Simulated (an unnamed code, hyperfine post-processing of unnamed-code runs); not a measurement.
# LiVPO4F: working out a paramagnetic 7Li shift

A spin-polarised calculation (DFT, PBEsol+U, plane-wave PAW, default files (PAW set soft_2), collinear spin, scalar-relativistic; the unnamed code) with all V moments parallel (S = 1 each) puts a spin density ρ↑ − ρ↓ of 0.008697 e/Å³, counted along the moments, at one Li nucleus (4 V through links of 93 to 101° (3), 102° (1) and 121 to 126° (2)). Take g = 2, spin-only moments and Θ = 0 K (a pure Curie law); γ/2π of 7Li is 16.5483 MHz/T.

**Task.** Find the contact field, the hyperfine constant and the contact shift at 340 K and 400 K, supposing that the crystal is a paramagnet with these local moments at both.

1. A spin density ρ_s carries a moment density μB ρ_s, and the contact field is B_c = (2μ₀/3) μB ρ_s. For 1 e/Å³ that is 7.769 T, so B_c = 0.06757 T.

2. With H = A S·I summed over the ions, A = γB_c/(2πS) = 16.5483 × 0.06757 / 1 = 1.12 MHz.

3. In a field B0 the paramagnet reaches only a fraction of saturation, M/M_sat = g μB (S + 1) B0 / [3 k_B (T − Θ)]. At 340 K this is 2.6342e-03 per tesla, or 1.86 % at 7.05 T.

4. The shift is that fraction of B_c over B0, so B0 drops out: δ = 0.06757 × 2.6342e-03 × 10⁶ = 178 ppm at 340 K.

5. At 400 K it scales by (340 − Θ)/(400 − Θ) = 0.850, to 151 ppm.

6. The sign says that the spin at the nucleus is parallel to the V moments, as where half-filled orbitals delocalise onto the site. Over this level and the 2 others of the session's ladder with the same moment and an open gap (any hybrids aside), the field runs from 0.0581 to 0.0676 T. Orbital and pseudocontact parts are not included.

Cost of the run (unnamed code, SCF and fields at the nuclei, PBEsol+U, spin-polarised, LiVPO4F, 16 atoms, k-mesh 5×5×4, cutoff 420 eV): 66 s of wall time on 4 threads of Arm Neoverse V2, shared host.

[Hosts, paths, dates, database ids (printed as entryN), source tags and the programs' standing remarks are cut or masked in the printed files.]
